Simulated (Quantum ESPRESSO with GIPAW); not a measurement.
# Al(OH)3: NMR parameters from first principles, part 2 of 2

Wanted: NMR shieldings for each site of Al(OH)3.

Quantum ESPRESSO with GIPAW; PBEsol.

So far. Step 2 (Ground state): It converged in 29 cycles to an estimated accuracy of 1e-11 Ry, on 24 irreducible k-points.

**3. Magnetic response (continued)**

Level of this step: DFT, PBEsol, plane-wave PAW (pslibrary 1.0.0 recipes), scalar-relativistic, GIPAW shieldings (Quantum ESPRESSO with GIPAW).

The f-sum rule is met to 0.0048 of 45.9 (0.01 %). Converged shieldings require that this miss be small, but a small miss does not prove them.

From the symmetric part of each tensor, with principal values σ11 ≤ σ22 ≤ σ33: σ_iso is their mean, the span is σ33 − σ11 and the skew 3(σ_iso − σ22)/span. (gipaw.x prints an anisotropy in another convention.)

```
site  atom no.  atoms in cell  σ_iso (ppm)  span (ppm)   skew
  Al         1              2        531.1        14.2  -0.08
O(1)         3              1        207.5        37.3  -0.71
O(2)         4              2        204.9        31.5  -0.76
O(3)         6              1        207.4        33.3  -0.90
O(4)         7              2        201.3        28.6  -0.51
H(1)         9              1        18.04       16.14   0.67
H(2)        10              2        16.39       22.76   0.90
H(3)        12              1        17.19       19.95   0.84
H(4)        13              2        19.07       15.25   0.79
```

The macroscopic shape term is switched off. For a spherical sample the valence susceptibility of this run would add about 9 ppm to every site, a rough estimate, since the susceptibility converges slowly and lacks part of the PAW terms. Differences within the crystal don't depend on it, but shieldings of different compounds can't be compared to better than a few ppm without it.

In this run the largest span is that of O(1) (site symmetry m), with principal values 184.4, 216.3 and 221.7 ppm.

27Al and 17O also have a quadrupolar coupling here. It is not given: on PAW files the efg job of this gipaw.x leaves out the augmentation charge of neighbouring atoms and can miss by tens of per cent.

**4. Sites, surroundings and shifts**

Spectra are read against a reference compound, and shifts rise as shieldings fall. A slope other than one corrects for the functional's tendency to overstate or understate differences of shielding. For ¹H and ⁷Li, with little paramagnetic shielding, slope and scatter come mostly from geometry, vibration and the shape term.

Reference lines, from the same functional and files: 1H: δ = (29.71 − σ) / 1.204, zero at TMS, fitted to 11 measured values, from Ca(BH4)2, Ca(OH)2, CsH2PO4, LiBH4, LiH, MgH2, NaH, NaOH and NH4H2PO4, with a scatter of 0.61 ppm r.m.s., with σ taken with the shape term of a sphere (8.6 ppm here). Kinds of site that fitted badly were split off after the misses were seen, so the scatter is that of the points kept.

Covalently bonded atoms count as neighbours within 1.18 times the sum of their radii. Otherwise a cation's neighbours lie within 1.2 times its shortest bond (1.3 for large cations, each anion's radius taken off where they differ), and an anion's are the cations that count it.

```
site  atom no.  atoms in cell                       surroundings     bonds (Å)  δ_iso (ppm)
  Al         1              2                               AlO6  1.90 to 1.95            -
O(1)         3              1             hydroxyl; 3 neighbours  0.98 to 1.92            -
O(2)         4              2             hydroxyl; 3 neighbours  0.99 to 1.92            -
O(3)         6              1             hydroxyl; 3 neighbours  0.99 to 1.94            -
O(4)         7              2             hydroxyl; 3 neighbours  0.98 to 1.95            -
H(1)         9              1                         bound to O         0.982         2.56
H(2)        10              2  bound to O, H bond to O at 1.93 Å         0.992         3.93
H(3)        12              1  bound to O, H bond to O at 2.11 Å         0.988         3.26
H(4)        13              2                         bound to O         0.977         1.71
```

The 4 O sites spread over 6.1 ppm in shielding, from O(4) (least shielded) to O(1). The 4 H sites spread over 2.67 ppm in shielding, from H(2) (least shielded) to H(4).

Simulated spectrum: 1H MAS at 25 kHz, 9.4 T (400.2 MHz), lines broadened by 0.5 ppm; rigid lattice, with dipolar and J couplings left out. Lines over 1.5 % of the strongest (ppm: area): 3.93: 1.00, 3.26: 0.50, 2.56: 0.50, 1.71: 1.00.

At this broadening the 4 isotropic lines are resolved; in a real sample the residual dipolar coupling among these abundant spins may hide that.

**5. Results**

| Property | Result |
| --- | --- |
| 1H shift | 3.93, 3.26, 2.56, 1.71 ppm |
| 27Al shielding without shape term | 531.1 ppm |
| 17O shielding without shape term | 201.3, 204.9, 207.4, 207.5 ppm |

In words: 1H has 4 sites, in the ratio 2:1:1:2: H(2) (bound to O, H bond to O at 1.93 Å) at a shift of 3.93, H(3) (bound to O, H bond to O at 2.11 Å) at a shift of 3.26, H(1) (bound to O) at a shift of 2.56 and H(4) (bound to O) at a shift of 1.71 ppm. No sound run at another cutoff or mesh is at hand, so convergence rests on the f-sum rule and on experience with these files. Hydrogen's values are less sure: spans of ¹H carry errors of some ppm on PAW files, the bulk susceptibility matters on its narrow scale, and it is treated as a fixed classical nucleus at 0 K. This build of gipaw.x prints that it is not audited and that its numbers are no references by themselves. It also reports spline_ps as false although the input sets it; why was not traced.

Run times and hardware (PBEsol, AlH3O3, 14 atoms, k-mesh 4×4×4, cutoff 55 Ry), all on 4 MPI ranks of Arm Neoverse N1, shared host:

| program | run | wall time |
| --- | --- | --- |
| Quantum ESPRESSO's pw.x | SCF | 2.2 min |
| Quantum ESPRESSO's gipaw.x | NMR shieldings | 14 min |

Each time is that of one step. Some steps read the files of earlier runs, which need not all be listed here.

[Banner, clock, file and message-heading lines were taken out of the pw.x and gipaw.x logs.]

[Logs are printed without paths, hosts, clocks, repeated set-up lines and the standing remarks that a program may print on its own settings, such as how far it seeks lower states.]

[Hosts, paths, dates, database ids (printed as entryN), source tags and the programs' standing remarks are cut or masked in the printed files.]

[Where no reference line passes its bar on scatter, no shift is given, so a measured shift of this compound may stand uncompared.]

[This study's Quantum ESPRESSO runs used a patched development version (8.0dev).]
